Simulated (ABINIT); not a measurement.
**A GW run on GeSe (Pnma) in ABINIT, with inputs changed**

Aim: change inputs of a GW run on GeSe (Pnma) and see what moves.

Main program and level: ABINIT 10.8.3; PBE and many-body steps on it, plane waves.

The database entry behind the starting cell differs from later determinations by our own check (about 0.3 % short), so it need not match the best structure at ambient conditions.

## (1) Set-up

The structure is orthorhombic, space group Pnma (No. 62). Conventional cell: a = 10.790 Å, b = 3.820 Å, c = 4.380 Å, α = 90.00°, β = 90.00°, γ = 90.00°. Nearest to Ge lie 3 Se at 2.54 to 2.58 Å. Se has 3 Ge at 2.54 to 2.58 Å nearest. Farther neighbours and most contacts between anions are not listed.

Structure file:

```cif
data_structure
_symmetry_space_group_name_H-M 'P 1'
_symmetry_Int_Tables_number 1
_cell_length_a 10.7900
_cell_length_b 3.8200
_cell_length_c 4.3800
_cell_angle_alpha 90.000
_cell_angle_beta 90.000
_cell_angle_gamma 90.000
_cell_volume 180.53
loop_
_atom_site_label
_atom_site_type_symbol
_atom_site_fract_x
_atom_site_fract_y
_atom_site_fract_z
_atom_site_occupancy
Ge1 Ge 0.12100 0.75000 0.89400 1
Ge2 Ge 0.62100 0.75000 0.60600 1
Ge3 Ge 0.37900 0.25000 0.39400 1
Ge4 Ge 0.87900 0.25000 0.10600 1
Se5 Se 0.85200 0.75000 0.49700 1
Se6 Se 0.35200 0.75000 0.00300 1
Se7 Se 0.64800 0.25000 0.99700 1
Se8 Se 0.14800 0.25000 0.50300 1
```

The cell and positions come from the Crystallography Open Database and are kept as given unless a step says otherwise.

## (2) Screening, 1×4×2 mesh, 125 bands, screening to 87.1 eV

This step: ABINIT 10.8.3; RPA screening on PBE, plane waves, norm-conserving pseudopotentials.

The RPA dielectric matrix is built and inverted for each q.

The input, run.abi:

```
acell 3*1.0 Angstrom
rprim 
  10.790000000000 0.000000000000 0.000000000000
  0.000000000000 3.820000000000 0.000000000000
  0.000000000000 0.000000000000 4.380000000000
ntypat 2
znucl 32 34
natom 8
typat 1 1 1 1 2 2 2 2
xred 
  0.121000000000 0.750000000000 0.894000000000
  0.621000000000 0.750000000000 0.606000000000
  0.379000000000 0.250000000000 0.394000000000
  0.879000000000 0.250000000000 0.106000000000
  0.852000000000 0.750000000000 0.497000000000
  0.352000000000 0.750000000000 0.003000000000
  0.648000000000 0.250000000000 0.997000000000
  0.148000000000 0.250000000000 0.503000000000
pp_dirpath "pseudos"
pseudos "Ge.upf, Se.upf"
ecut 39
ngkpt 1 4 2
nshiftk 1
shiftk 0 0 0
kptopt 1
chksymbreak 0
istwfk *1
occopt 1
irdwfk 1
optdriver 3
nband 125
ecuteps 3.2
inclvkb 2
awtr 1
symchi 1
indata_prefix "in"
outdata_prefix "out"
tmpdata_prefix "tmp"
```

On the command line:

```bash
$ OMP_NUM_THREADS=1 mpirun -n 4 abinit run.abi > log
```

The program printed:

```text
.Version 10.8.3 of ABINIT. v10.8.2 released Aug 2026.

 Symmetries : space group Pn m a (# 62); Bravais oP (primitive ortho.)
[... echo of the input left out ...]
== DATASET  1 ==================================================================
-   mpi_nproc: 4, omp_nthreads: 1 (-1 if OMP is not activated)

--- !DatasetInfo
iteration_state: {dtset: 1, }
dimensions: {natom: 8, nkpt: 6, mband: 125, nsppol: 1, nspinor: 1, nspden: 1, mpw: 14187, }
cutoff_energies: {ecut:  39.0, pawecutdg:  -1.0, }
electrons: {nelect:   1.20000000E+02, charge:   0.00000000E+00, occopt:   1.00000000E+00, tsmear:   1.00000000E-02, }

 SCREENING: Calculation of the susceptibility and dielectric matrices

 Based on a program developped by R.W. Godby, V. Olevano, G. Onida, and L. Reining.
 Incorporated in ABINIT by V. Olevano, G.-M. Rignanese, and M. Torrent.
.Using double precision arithmetic ; gwpc =  8

[... cell and pseudopotentials left out ...]
--------------------------------------------------------------------------------

 ==== K-mesh for the wavefunctions ====
 Number of points in the irreducible wedge :     6
[... list of points left out ...]
 Together with  8 symmetry operations and time-reversal symmetry
 yields     8 points in the full Brillouin Zone.

 ==== Q-mesh for the screening function ====
 Number of points in the irreducible wedge :     6
[... list of points left out ...]
 Together with  8 symmetry operations and time-reversal symmetry
 yields     8 points in the full Brillouin Zone.

 setmesh: FFT mesh size selected  =    80x   30x   32
          total number of points  =        76800

 vcoul_init : cutoff-mode = AUXILIARY_FUNCTION
 q-points for optical limit:   1
     1)      0.000010    0.000020    0.000030

- screening: taking advantage of time-reversal symmetry
- Maximum band index for partially occupied states nbvw = 60
- Remaining bands to be divided among processors   nbcw = 65
- Number of bands treated by each node ~16

 Number of electrons calculated from density =  120.0000; Expected =  120.0000
 average of density, n =  0.098498
 r_s =    1.3433
 omega_plasma =   30.2739 [eV]

 calculating chi0 at frequencies [eV] :
  1    0.000000E+00    0.000000E+00
  2    0.000000E+00    3.027391E+01

--------------------------------------------------------------------------------
  q-point number  1        q = ( 0.000000, 0.000000, 0.000000) [r.l.u.]
--------------------------------------------------------------------------------
[... chi0 elements left out ...]
 For q-point:  0.000010 0.000020 0.000030
  dielectric constant =  13.7602
  dielectric constant without local fields =  16.0233

  Average fulfillment of the sum rule on Im[epsilon] for q-point    1 :     30.27  [%]
[... wings left out ...]
  q-point number  2        q = ( 0.000000, 0.250000, 0.000000) [r.l.u.]
--------------------------------------------------------------------------------
[... chi0 elements left out ...]
  Average fulfillment of the sum rule on Im[epsilon] for q-point    2 :     32.73  [%]

 [... 4 further q-points ...]
```

Run time: 2.4 min. Hardware: 4 MPI ranks of Arm Neoverse V1, shared host; peak memory 3.3 GiB.

Numbers from this step:

```yaml
eps_infinity_with_local_fields_on_this_mesh_along_the_program_s_q_direction: 13.76
the_same_without_local_fields: 16.02
plasma_frequency: 30.27 eV
plane_waves_in_the_screening_matrix: 335
```

Local fields lower ε∞ by 14 %. On a Γ-centred mesh this coarse the value itself is usually too large, while a short band sum pulls it down.

## (3) Base

The self-energy is evaluated for the states that the input lists, and the levels follow from it, in one-shot runs by the linearised quasiparticle equation.

This step: G0W0 on PBE, plane waves, norm-conserving pseudopotentials.

Edit run.abi of step 2 so:

```diff
@@ -29,8 +29,15 @@
 irdwfk 1
-optdriver 3
+optdriver 4
 nband 125
+gwcalctyp 0
+ecutsigx 39
+symsigma 1
+nkptgw 1
+kptgw 
+  0.0000000000 0.0000000000 0.0000000000
+bdgw 
+  59 62
 ecuteps 3.2
-inclvkb 2
-awtr 1
-symchi 1
+irdscr 1
+ppmodel 1
 indata_prefix "in"
```

The program printed:

```text
.Version 10.8.3 of ABINIT. v10.8.2 released Aug 2026.

 Symmetries : space group Pn m a (# 62); Bravais oP (primitive ortho.)
[... echo of the input left out ...]
== DATASET  1 ==================================================================
-   mpi_nproc: 4, omp_nthreads: 1 (-1 if OMP is not activated)

--- !DatasetInfo
iteration_state: {dtset: 1, }
dimensions: {natom: 8, nkpt: 6, mband: 125, nsppol: 1, nspinor: 1, nspden: 1, mpw: 14187, }
cutoff_energies: {ecut:  39.0, pawecutdg:  -1.0, }
electrons: {nelect:   1.20000000E+02, charge:   0.00000000E+00, occopt:   1.00000000E+00, tsmear:   1.00000000E-02, }

 SIGMA: Calculation of the GW corrections

 Based on a program developped by R.W. Godby, V. Olevano, G. Onida, and L. Reining.
 Incorporated in ABINIT by V. Olevano, G.-M. Rignanese, and M. Torrent.
.Using double precision arithmetic ; gwpc =  8

[... cell and pseudopotentials left out ...]
--------------------------------------------------------------------------------

 ==== K-mesh for the wavefunctions ====
 Number of points in the irreducible wedge :     6
[... list of points left out ...]
 Together with  8 symmetry operations and time-reversal symmetry
 yields     8 points in the full Brillouin Zone.

 ==== Q-mesh for screening function ====
 Number of points in the irreducible wedge :     6
[... list of points left out ...]
 Together with  8 symmetry operations and time-reversal symmetry
 yields     8 points in the full Brillouin Zone.

 vcoul_init : cutoff-mode = AUXILIARY_FUNCTION
 q-points for optical limit:   1
     1)      0.000010    0.000020    0.000030
 setmesh: FFT mesh size selected  =   128x   54x   60
          total number of points  =       414720

 Number of electrons calculated from density =  120.0000; Expected =  120.0000
 average of density, n =  0.098498
 r_s =    1.3433
 omega_plasma =   30.2739 [eV]

 === KS Band Gaps ===
  >>>> For spin  1
   Minimum direct gap =   0.7267 [eV], located at k-point      :   0.0000  0.0000  0.0000
   Fundamental gap    =   0.7267 [eV], Top of valence bands at :   0.0000  0.0000  0.0000
                                       Bottom of conduction at :   0.0000  0.0000  0.0000
 SIGMA fundamental parameters:
 PLASMON POLE MODEL  1
 number of plane-waves for SigmaX                14187
 number of plane-waves for SigmaC and W            335
 number of plane-waves for wavefunctions         14187
 number of bands                                   125
 number of independent spin polarizations            1
 number of spinorial components                      1
 number of k-points in IBZ                           6
 number of q-points in IBZ                           6
 number of symmetry operations                       8
 number of k-points in BZ                            8
 number of q-points in BZ                            8
 number of frequencies for dSigma/dE                 9
 frequency step for dSigma/dE [eV]                0.25
 number of omega for Sigma on real axis              0
 max omega for Sigma on real axis  [eV]           0.00
 zcut for avoiding poles [eV]                     0.10

 EPSILON^-1 parameters (SCR file):
 dimension of the eps^-1 matrix on file            335
 dimension of the eps^-1 matrix used               335
 number of plane-waves for wavefunctions         14187
 number of bands                                   125
 number of q-points in IBZ                           6
 number of frequencies                               2
 number of real frequencies                          1
 number of imag frequencies                          1

 matrix elements of self-energy operator (all in [eV])

 Perturbative Calculation

--- !SelfEnergy_ee
iteration_state: {dtset: 1, }
kpoint     : [   0.000,    0.000,    0.000, ]
spin       : 1
KS_gap     :    0.727
QP_gap     :    1.416
Delta_QP_KS:    0.690
data: !SigmaeeData |
     Band     E0 <VxcDFT>   SigX SigC(E0)      Z dSigC/dE  Sig(E)    E-E0       E
       59   3.447 -13.008 -16.169   2.606   0.783  -0.278 -13.443  -0.434   3.013
       60   4.181 -13.571 -16.286   2.225   0.788  -0.269 -13.957  -0.385   3.796
       61   4.908 -10.956  -7.582  -2.991   0.795  -0.258 -10.651   0.304   5.213
       62   6.933 -10.862  -7.272  -3.071   0.799  -0.251 -10.447   0.415   7.348

== END DATASET(S) ==============================================================
================================================================================

 -outvars: echo values of variables after computation  --------
           etotal      0.0000000000E+00
            nband         125
             nkpt           6
          spgroup          62
 [... the other variables as echoed above ...]

 Calculation completed.
```

Run time: 12 s. Hardware: 4 MPI ranks; peak memory 2.2 GiB.

This step gave:

```
G0W0 gap on the points computed              : 1.417 eV
starting gap on the mesh                     : 0.7265 eV
k of the valence top                         : 0, 0, 0
k of the conduction bottom                   : 0, 0, 0
Z at the valence top                         : 0.788
Z at the conduction bottom                   : 0.795
least direct G0W0 gap on the computed points : 1.417 eV
```

The gap on the mesh goes from 0.73 eV to 1.42 eV, a correction of +0.69 eV.

## (4) Smaller part of the screening matrix

Edit run.abi of step 3 so:

```diff
@@ -39,3 +39,3 @@
   59 62
-ecuteps 3.2
+ecuteps 0.8
 irdscr 1
```

The program printed:

```text
.Version 10.8.3 of ABINIT. v10.8.2 released Aug 2026.

 Symmetries : space group Pn m a (# 62); Bravais oP (primitive ortho.)
[... echo of the input left out ...]
== DATASET  1 ==================================================================
-   mpi_nproc: 4, omp_nthreads: 1 (-1 if OMP is not activated)

--- !DatasetInfo
iteration_state: {dtset: 1, }
dimensions: {natom: 8, nkpt: 6, mband: 125, nsppol: 1, nspinor: 1, nspden: 1, mpw: 14187, }
cutoff_energies: {ecut:  39.0, pawecutdg:  -1.0, }
electrons: {nelect:   1.20000000E+02, charge:   0.00000000E+00, occopt:   1.00000000E+00, tsmear:   1.00000000E-02, }

 SIGMA: Calculation of the GW corrections

 Based on a program developped by R.W. Godby, V. Olevano, G. Onida, and L. Reining.
 Incorporated in ABINIT by V. Olevano, G.-M. Rignanese, and M. Torrent.
.Using double precision arithmetic ; gwpc =  8

[... cell and pseudopotentials left out ...]
--------------------------------------------------------------------------------

 ==== K-mesh for the wavefunctions ====
 Number of points in the irreducible wedge :     6
[... list of points left out ...]
 Together with  8 symmetry operations and time-reversal symmetry
 yields     8 points in the full Brillouin Zone.

 ==== Q-mesh for screening function ====
 Number of points in the irreducible wedge :     6
[... list of points left out ...]
 Together with  8 symmetry operations and time-reversal symmetry
 yields     8 points in the full Brillouin Zone.

 vcoul_init : cutoff-mode = AUXILIARY_FUNCTION
 q-points for optical limit:   1
     1)      0.000010    0.000020    0.000030
 setmesh: FFT mesh size selected  =   128x   54x   60
          total number of points  =       414720

 Number of electrons calculated from density =  120.0000; Expected =  120.0000
[...]
number of k-points in IBZ                           6
 number of q-points in IBZ                           6
 number of symmetry operations                       8
 number of k-points in BZ                            8
 number of q-points in BZ                            8
 number of frequencies for dSigma/dE                 9
 frequency step for dSigma/dE [eV]                0.25
 number of omega for Sigma on real axis              0
 max omega for Sigma on real axis  [eV]           0.00
 zcut for avoiding poles [eV]                     0.10

 EPSILON^-1 parameters (SCR file):
 dimension of the eps^-1 matrix on file            335
 dimension of the eps^-1 matrix used                45
 number of plane-waves for wavefunctions         14187
 number of bands                                   125
 number of q-points in IBZ                           6
 number of frequencies                               2
 number of real frequencies                          1
 number of imag frequencies                          1

 matrix elements of self-energy operator (all in [eV])

 Perturbative Calculation

--- !SelfEnergy_ee
iteration_state: {dtset: 1, }
kpoint     : [   0.000,    0.000,    0.000, ]
spin       : 1
KS_gap     :    0.727
QP_gap     :    1.341
Delta_QP_KS:    0.614
data: !SigmaeeData |
     Band     E0 <VxcDFT>   SigX SigC(E0)      Z dSigC/dE  Sig(E)    E-E0       E
       59   3.447 -13.008 -16.169   2.555   0.798  -0.253 -13.492  -0.483   2.964
       60   4.181 -13.571 -16.286   2.207   0.804  -0.243 -13.980  -0.408   3.773
       61   4.908 -10.956  -7.582  -3.119   0.806  -0.240 -10.750   0.206   5.114
       62   6.933 -10.862  -7.272  -3.134   0.809  -0.236 -10.493   0.369   7.302

== END DATASET(S) ==============================================================
================================================================================

 -outvars: echo values of variables after computation  --------
           etotal      0.0000000000E+00
            nband         125
             nkpt           6
          spgroup          62
 [... the other variables as echoed above ...]

 Calculation completed.
```

Elapsed: 8.4 s, on 4 MPI ranks; peak memory 2.1 GiB; 33 s of CPU time.

Numbers from this step:

```yaml
g0w0_gap_on_the_points_computed: 1.341 eV
starting_gap_on_the_mesh: 0.7265 eV
k_of_the_valence_top: 0, 0, 0
k_of_the_conduction_bottom: 0, 0, 0
z_at_the_valence_top: 0.804
z_at_the_conduction_bottom: 0.806
least_direct_g0w0_gap_on_the_computed_points: 1.341 eV
```

## (5) Broadening of the poles

Edit run.abi of step 4 so:

```diff
@@ -39,5 +39,6 @@
   59 62
-ecuteps 0.8
+ecuteps 3.2
 irdscr 1
 ppmodel 1
+zcut 1.0 eV
 indata_prefix "in"
```

The program printed:

```text
.Version 10.8.3 of ABINIT. v10.8.2 released Aug 2026.

 Symmetries : space group Pn m a (# 62); Bravais oP (primitive ortho.)
[... echo of the input left out ...]
== DATASET  1 ==================================================================
-   mpi_nproc: 4, omp_nthreads: 1 (-1 if OMP is not activated)

--- !DatasetInfo
iteration_state: {dtset: 1, }
dimensions: {natom: 8, nkpt: 6, mband: 125, nsppol: 1, nspinor: 1, nspden: 1, mpw: 14187, }
cutoff_energies: {ecut:  39.0, pawecutdg:  -1.0, }
[...]
60   4.181 -13.571 -16.286   2.225   0.788  -0.269 -13.957  -0.385   3.796
       61   4.908 -10.956  -7.582  -2.991   0.795  -0.258 -10.651   0.304   5.213
       62   6.933 -10.862  -7.272  -3.071   0.799  -0.251 -10.447   0.415   7.348

== END DATASET(S) ==============================================================
================================================================================

 -outvars: echo values of variables after computation  --------
           etotal      0.0000000000E+00
            nband         125
             nkpt           6
          spgroup          62
 [... the other variables as echoed above ...]

 Calculation completed.
```

Elapsed: 12 s, on 4 MPI ranks; peak memory 2.2 GiB.

This step gave:

```yaml
g0w0_gap_on_the_points_computed: 1.417 eV
starting_gap_on_the_mesh: 0.7265 eV
k_of_the_valence_top: 0, 0, 0
k_of_the_conduction_bottom: 0, 0, 0
least_direct_g0w0_gap_on_the_computed_points: 1.417 eV
```

Against G0W0 in ABINIT (1×4×2 mesh, 125 bands, screening to 87.1 eV, Godby-Needs plasmon pole), the gap moves by +0.000 eV.

(Part 1 of 3 ends here.)

[Paths, hosts, dates, memory and timing lines, banners, echoed tables and standing remarks are left out of the program output.]

[Logs are printed without paths, hosts, clocks, repeated set-up lines and the standing remarks that a program may print on its own settings, such as how far it seeks lower states.]

[Runs of the session that timed out or met a known fault of the program may be left out.]

[Hosts, paths, dates, database ids (printed as entryN), source tags and the programs' standing remarks are cut or masked in the printed files.]

[G0W0 gaps are taken among the corrected bands and points alone; a level outside them can change the order at an edge.]

[Where the unnamed code stands beside ABINIT at settings called matched, ABINIT's density can come from a denser mesh and the files from another edition; pairs whose starting gaps differed by over 0.03 eV were left out, so agreement reads better than it is.]
